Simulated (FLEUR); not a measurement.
## EuAl2Si2: a ladder in the basis cutoff

One start of EuAl2Si2 is run at each rung of the basis cutoff.

Main program and level: FLEUR MaX-R8.1; PBE with U = 6.7 eV, J = 0.7 eV on Eu f; all-electron FLAPW, Dirac cores, scalar-relativistic bands.

Report form: the programs' logs are mostly left out.

## Step 1: The structure

It takes space group P-3m1 (No. 164, trigonal). The conventional cell has a = 4.181 Å, b = 4.181 Å, c = 7.259 Å, α = 90.00°, β = 90.00°, γ = 120.00°. Nearest to Eu lie 6 Si at 3.07 Å. Nearest to Al lie 4 Si at 2.54 to 2.67 Å. Si has 4 Al at 2.54 to 2.67 Å and 3 Eu at 3.07 Å nearest. Farther neighbours are not listed.

Coordinates:

```cif
data_structure
_symmetry_space_group_name_H-M 'P 1'
_symmetry_Int_Tables_number 1
_cell_length_a 4.1810
_cell_length_b 4.1810
_cell_length_c 7.2590
_cell_angle_alpha 90.000
_cell_angle_beta 90.000
_cell_angle_gamma 120.000
_cell_volume 109.89
loop_
_atom_site_label
_atom_site_type_symbol
_atom_site_fract_x
_atom_site_fract_y
_atom_site_fract_z
_atom_site_occupancy
Eu1 Eu 0.00000 0.00000 0.00000 1
Al2 Al 0.33333 0.66667 0.62980 1
Al3 Al 0.66667 0.33333 0.37020 1
Si4 Si 0.33333 0.66667 0.26170 1
Si5 Si 0.66667 0.33333 0.73830 1
```

## Step 2: Rung 1 (Kmax 2.16 1/bohr), start ferro +

The ladder starts at a small basis and climbs, to see from where on the results stand still.

The file n_mmp_mat seeds the f occupations with whole cubic orbitals by Hund's first rule, so that the U acts from the first pass. inpgen writes inp.xml from crystal.txt; cutoffs, mixing, functional, smearing and local orbitals are then set in the file. The k list default-1 (kpts.xml, not shown) is a Γ-centred 8×8×4 mesh; where the ranks do not divide the number of points, some are split in two of half the weight.

inp.xml reads:

```
<?xml version="1.0" encoding="UTF-8" standalone="no"?>
<fleurInput fleurInputVersion="0.39">
   <comment>
      EuAl2Si2
   </comment>
   <calculationSetup>
      <cutoffs Kmax="2.16" Gmax="6.5" GmaxXC="6.5" numbands="0"/>
      <scfLoop itmax="130" minDistance="0.0001" maxIterBroyd="15" imix="Anderson" alpha="0.05" precondParam="0.0" spinf="2.0" sdNocoIR="T"/>
      <coreElectrons ctail="T" frcor="F" kcrel="0" coretail_lmax="0"/>
      <xcFunctional name="pbe" relativisticCorrections="F"/>
      <magnetism jspins="2"/>
      <soc l_soc="F" theta="0.0" phi="0.0" spav="F"/>
      <expertModes spex="0" secvar="F"/>
      <geometryOptimization l_f="F" forcealpha="1.0" forcemix="BFGS" epsdisp="0.00001" epsforce="0.00001"/>
      <ldaU l_linMix="F" mixParam="0.05" spinf="1.0"/>
   </calculationSetup>
   <cell>
      <bzIntegration valenceElectrons="31.0" mode="hist" fermiSmearingEnergy="0.00110248">
         <kPointListSelection listName="default-1"/>
         <xi:include xmlns:xi="http://www.w3.org/2001/XInclude" href="kpts.xml"> </xi:include>
      </bzIntegration>
      <xi:include xmlns:xi="http://www.w3.org/2001/XInclude" href="sym.xml"> </xi:include>
      <bulkLattice scale="1.0">
         <bravaisMatrix>
            <row-1>    7.9009449269337022     0.0000000000000000     0.0000000000000000</row-1>
            <row-2>   -3.9504724634763000     6.8424190206186664     0.0000000000000000</row-2>
            <row-3>    0.0000000000000000     0.0000000000000000    13.7175219384713998</row-3>
         </bravaisMatrix>
      </bulkLattice>
   </cell>
   <atomSpecies>
      <species name="Europium (7.001" element="Eu" atomicNumber="63">
         <mtSphere radius="2.8" gridPoints="925" logIncrement="0.014"/>
         <atomicCutoffs lmax="10" lnonsphr="8"/>
         <electronConfig flipSpins="F">
            <coreConfig>(1s1/2) (2s1/2) (2p1/2) (2p3/2) (3s1/2) (3p1/2) (3p3/2) (4s1/2) (3d3/2) (3d5/2) (4p1/2) (4p3/2) (4d3/2) (4d5/2)</coreConfig>
            <valenceConfig>(5s1/2) (5p1/2) (5p3/2) (6s1/2) (4f5/2) (4f7/2)</valenceConfig>
            <stateOccupation state="(4f5/2)" spinUp="3.0" spinDown="0.0"/>
            <stateOccupation state="(4f7/2)" spinUp="4.0" spinDown="0.0"/>
         </electronConfig>
         <energyParameters s="6" p="6" d="5" f="4"/>
         <ldaU l="3" U="6.7" J="0.7" l_amf="F"/>
         <lo type="SCLO" l="0" n="5" eDeriv="0"/>
         <lo type="SCLO" l="1" n="5" eDeriv="0"/>
      </species>
      <species name="Aluminum (Al)" element="Al" atomicNumber="13">
         <mtSphere radius="2.34" gridPoints="773" logIncrement="0.015"/>
         <atomicCutoffs lmax="8" lnonsphr="6"/>
         <electronConfig flipSpins="F">
            <coreConfig>(1s1/2) (2s1/2) (2p1/2) (2p3/2)</coreConfig>
            <valenceConfig>(3s1/2) (3p1/2) (3p3/2)</valenceConfig>
            <stateOccupation state="(3p1/2)" spinUp="0.166667" spinDown="0.166667"/>
            <stateOccupation state="(3p3/2)" spinUp="0.333333" spinDown="0.333333"/>
         </electronConfig>
         <energyParameters s="3" p="3" d="3" f="4"/>
      </species>
      <species name="Silicon (Si)" element="Si" atomicNumber="14">
         <mtSphere radius="2.34" gridPoints="773" logIncrement="0.015"/>
         <atomicCutoffs lmax="8" lnonsphr="6"/>
         <electronConfig flipSpins="F">
            <coreConfig>(1s1/2) (2s1/2) (2p1/2) (2p3/2)</coreConfig>
            <valenceConfig>(3s1/2) (3p1/2) (3p3/2)</valenceConfig>
            <stateOccupation state="(3p1/2)" spinUp="0.333333" spinDown="0.333333"/>
            <stateOccupation state="(3p3/2)" spinUp="0.666667" spinDown="0.666667"/>
         </electronConfig>
         <energyParameters s="3" p="3" d="3" f="4"/>
      </species>
   </atomSpecies>
   <atomGroups>
      <atomGroup species="Europium (7.001">
         <relPos label="                   1">.0000000000 .0000000000 .0000000000</relPos>
         <force calculate="T" relaxXYZ="TTT"/>
      </atomGroup>
      <atomGroup species="Aluminum (Al)">
         <relPos label="                   2">1.000/3.000 -1.000/3.000 -.3702000000</relPos>
         <relPos label="                   3">-1.000/3.000 1.000/3.000 .3702000000</relPos>
         <force calculate="T" relaxXYZ="TTT"/>
      </atomGroup>
      <atomGroup species="Silicon (Si)">
         <relPos label="                   4">1.000/3.000 -1.000/3.000 .2617000000</relPos>
         <relPos label="                   5">-1.000/3.000 1.000/3.000 -.2617000000</relPos>
         <force calculate="T" relaxXYZ="TTT"/>
      </atomGroup>
   </atomGroups>
   <output dos="F" band="F" slice="F">
      <bandDOS minEnergy="-.5*Htr" maxEnergy="0.5*Htr" sigma="0.015" storeEVData="T"/>
      <plotting iplot="0" polar="F">
         <plot TwoD="T" vec1="  1.0  0.0  0.0" vec2="  0.0  1.0  0.0" vec3="  0.0  0.0  1.0" zero="  0.0  0.0  0.0" file="plot"/>
      </plotting>
      <moessbauerParams electricFieldGradient="F" isomerShift="F" coreHyperfine="F" valenceHyperfine="F"/>
   </output>
</fleurInput>
```

crystal.txt reads:

```
EuAl2Si2
&input film=F cartesian=F /
4.18099999999  0.00000000000  0.00000000000
-2.09050000000  3.62085221321  0.00000000000
0.00000000000  0.00000000000  7.25900000000
1.8897261246
1.0 1.0 1.0

5
63 0.00000000000  0.00000000000  0.00000000000 : 7.001
13 0.33333333333  0.66666666667  0.62980000000
13 0.66666666667  0.33333333333  0.37020000000
14 0.33333333333  0.66666666667  0.26170000000
14 0.66666666667  0.33333333333  0.73830000000

&kpt div1=8 div2=8 div3=4 gamma=T /
```

The run is started by

```bash
$ OMP_NUM_THREADS=1 inpgen -f crystal.txt > inpgen.log  # inp.xml is then edited as shown
$ OMP_NUM_THREADS=1 mpirun -n 4 fleur_MPI > fleur.log
```

Wall time 12 s (4 MPI ranks of Arm Neoverse V2, shared host); peak memory 0.33 GiB.

Spin moment in the muffin-tin sphere by atom:

```
atom  spin moment in the muffin-tin sphere (μB)
 Eu1                                       6.79
 Al2                                      -0.01
 Al3                                      -0.01
 Si4                                      -0.02
 Si5                                      -0.02
```

This step gave:

| Property | Result |
| --- | --- |
| free energy | -324303.6452 eV |
| program's band gap on this mesh (in a metal only a level spacing) | 0.01351 eV |
| magnetization | 7.115 μB |
| final state | ferromagnetic |

After 20 cycles the largest moment stands at 6.79 μB.

## Step 3: Rung 2 (Kmax 2.7 1/bohr), start ferro +

inp.xml: that of step 2 with these lines changed.

```diff
@@ -6,3 +6,3 @@
    <calculationSetup>
-      <cutoffs Kmax="2.16" Gmax="6.5" GmaxXC="6.5" numbands="0"/>
+      <cutoffs Kmax="2.7" Gmax="8.1" GmaxXC="8.1" numbands="0"/>
       <scfLoop itmax="130" minDistance="0.0001" maxIterBroyd="15" imix="Anderson" alpha="0.05" precondParam="0.0" spinf="2.0" sdNocoIR="T"/>
```

crystal.txt is that of step 2.

The job ended after 18 s (4 MPI ranks; peak memory 0.31 GiB).

Spin moment in the muffin-tin sphere by atom:

```
atom  spin moment in the muffin-tin sphere (μB)
 Eu1                                       6.93
 Al2                                      -0.01
 Al3                                      -0.01
 Si4                                      -0.03
 Si5                                      -0.03
```

Read from the output:

| Quantity | Value |
| --- | --- |
| free energy | -324311.1654 eV |
| program's band gap on this mesh (in a metal only a level spacing) | 0.03630 eV |
| magnetization | 7.038 μB |
| final state | ferromagnetic |

The largest moment moves by +0.15 μB from rung 1, at 1.5 times its CPU time.

## Step 4: Rung 3 (Kmax 3.24 1/bohr), start ferro +

inp.xml: that of step 3 with these lines changed.

```diff
@@ -6,3 +6,3 @@
    <calculationSetup>
-      <cutoffs Kmax="2.7" Gmax="8.1" GmaxXC="8.1" numbands="0"/>
+      <cutoffs Kmax="3.24" Gmax="9.7" GmaxXC="9.7" numbands="0"/>
       <scfLoop itmax="130" minDistance="0.0001" maxIterBroyd="15" imix="Anderson" alpha="0.05" precondParam="0.0" spinf="2.0" sdNocoIR="T"/>
```

crystal.txt is that of step 3.

The job ended after 32 s (4 MPI ranks; peak memory 0.33 GiB).

Read from the output:

- free energy: -324311.9620 eV
- program's band gap on this mesh (in a metal only a level spacing): 0.01411 eV
- magnetization: 7.029 μB
- final state: ferromagnetic
- largest moment: 6.940 μB

The largest moment moves by +0.01 μB from rung 2, at 1.8 times its CPU time.

## Step 5: Rung 4 (Kmax 3.78 1/bohr), start ferro +

inp.xml: that of step 4 with these lines changed.

```diff
@@ -6,3 +6,3 @@
    <calculationSetup>
-      <cutoffs Kmax="3.24" Gmax="9.7" GmaxXC="9.7" numbands="0"/>
+      <cutoffs Kmax="3.78" Gmax="11.3" GmaxXC="11.3" numbands="0"/>
       <scfLoop itmax="130" minDistance="0.0001" maxIterBroyd="15" imix="Anderson" alpha="0.05" precondParam="0.0" spinf="2.0" sdNocoIR="T"/>
```

crystal.txt is that of step 4.

The job ended after 65 s (4 MPI ranks; peak memory 0.36 GiB; 4.3 min of CPU time).

Numbers from this step:

```yaml
free_energy: -324312.0471 eV
program_s_band_gap_on_this_mesh_in_a_metal_only_a_level_spacing: 0.006133 eV
magnetization: 7.026 μB
final_state: ferromagnetic
largest_moment: 6.938 μB
```

The largest moment is that of rung 3, at 2.0 times its CPU time.

## Step 6: Rung 5 (Kmax 4.32 1/bohr), start ferro +

inp.xml: that of step 5 with these lines changed.

```diff
@@ -6,3 +6,3 @@
    <calculationSetup>
-      <cutoffs Kmax="3.78" Gmax="11.3" GmaxXC="11.3" numbands="0"/>
+      <cutoffs Kmax="4.32" Gmax="13.0" GmaxXC="13.0" numbands="0"/>
       <scfLoop itmax="130" minDistance="0.0001" maxIterBroyd="15" imix="Anderson" alpha="0.05" precondParam="0.0" spinf="2.0" sdNocoIR="T"/>
```

crystal.txt is that of step 5.

The job ended after 2.7 min (4 MPI ranks; peak memory 0.48 GiB; 11 min of CPU time).

Numbers from this step:

```yaml
free_energy: -324312.0579 eV
program_s_band_gap_on_this_mesh_in_a_metal_only_a_level_spacing: 0.003813 eV
magnetization: 7.025 μB
final_state: ferromagnetic
largest_moment: 6.938 μB
```

The largest moment is that of rung 4, at 2.5 times its CPU time.

## Step 7: A faulty input

An input with a fault is tried, to see how the program answers.

inp.xml: that of step 2 with these lines changed.

```diff
@@ -6,4 +6,4 @@
    <calculationSetup>
-      <cutoffs Kmax="2.16" Gmax="6.5" GmaxXC="6.5" numbands="0"/>
-      <scfLoop itmax="130" minDistance="0.0001" maxIterBroyd="15" imix="Anderson" alpha="0.05" precondParam="0.0" spinf="2.0" sdNocoIR="T"/>
+      <cutoffs Kmax="3.6" Gmax="10.8" GmaxXC="10.8" numbands="0"/>
+      <scfLoop itmax="2" minDistance="0.0001" maxIterBroyd="15" imix="Anderson" alpha="0.05" precondParam="0.0" spinf="2.0" sdNocoIR="T"/>
       <coreElectrons ctail="T" frcor="F" kcrel="0" coretail_lmax="0"/>
```

crystal.txt is that of step 2.

Elapsed: 6.1 s, on 4 MPI ranks; peak memory 0.31 GiB.

The run stopped without converging, so none of its numbers is a property of the system.

The fault in the input: too few SCF iterations.

The limit on cycles came before convergence; raising itmax mends this.

## Step 8: The rungs together

Ladder, by row:

```
rung  Kmax (1/bohr)  state from the first start  moment, first (μB)  CPU time (s), all starts
   1           2.16               ferromagnetic               6.786                     49.31
   2            2.7               ferromagnetic               6.933                     72.87
   3           3.24               ferromagnetic                6.94                     127.8
   4           3.78               ferromagnetic               6.938                     260.9
   5           4.32               ferromagnetic               6.938                       642
```

## Step 9: What came out

```
range of the moment in the table, first start             : 6.79 to 6.94 μB
range of CPU time                                         : 49 s to 11 min
first rung from which all stay within 0.03 μB of the last : 2
```

What this shows: From rung 2 on the result stays within 0.0044 μB of the last rung, inside the margin of 0.03 μB set for it, at 11 % of the last rung's cost. Only the parallel order fits this cell, so the ladder says nothing of other orders. The f shell is half filled, so the spin-only picture is fair.

[Logs and program files are shortened in this print: banners, set-up blocks, solver, clock and traceback lines can be left out without a mark of their own.]

[Logs are printed without paths, hosts, clocks, repeated set-up lines and the standing remarks that a program may print on its own settings, such as how far it seeks lower states.]

[Hosts, paths, dates, database ids (printed as entryN), source tags and the programs' standing remarks are cut or masked in the printed files.]

[Where a cell is said to come from a database of computed structures, the database is the Materials Project.]
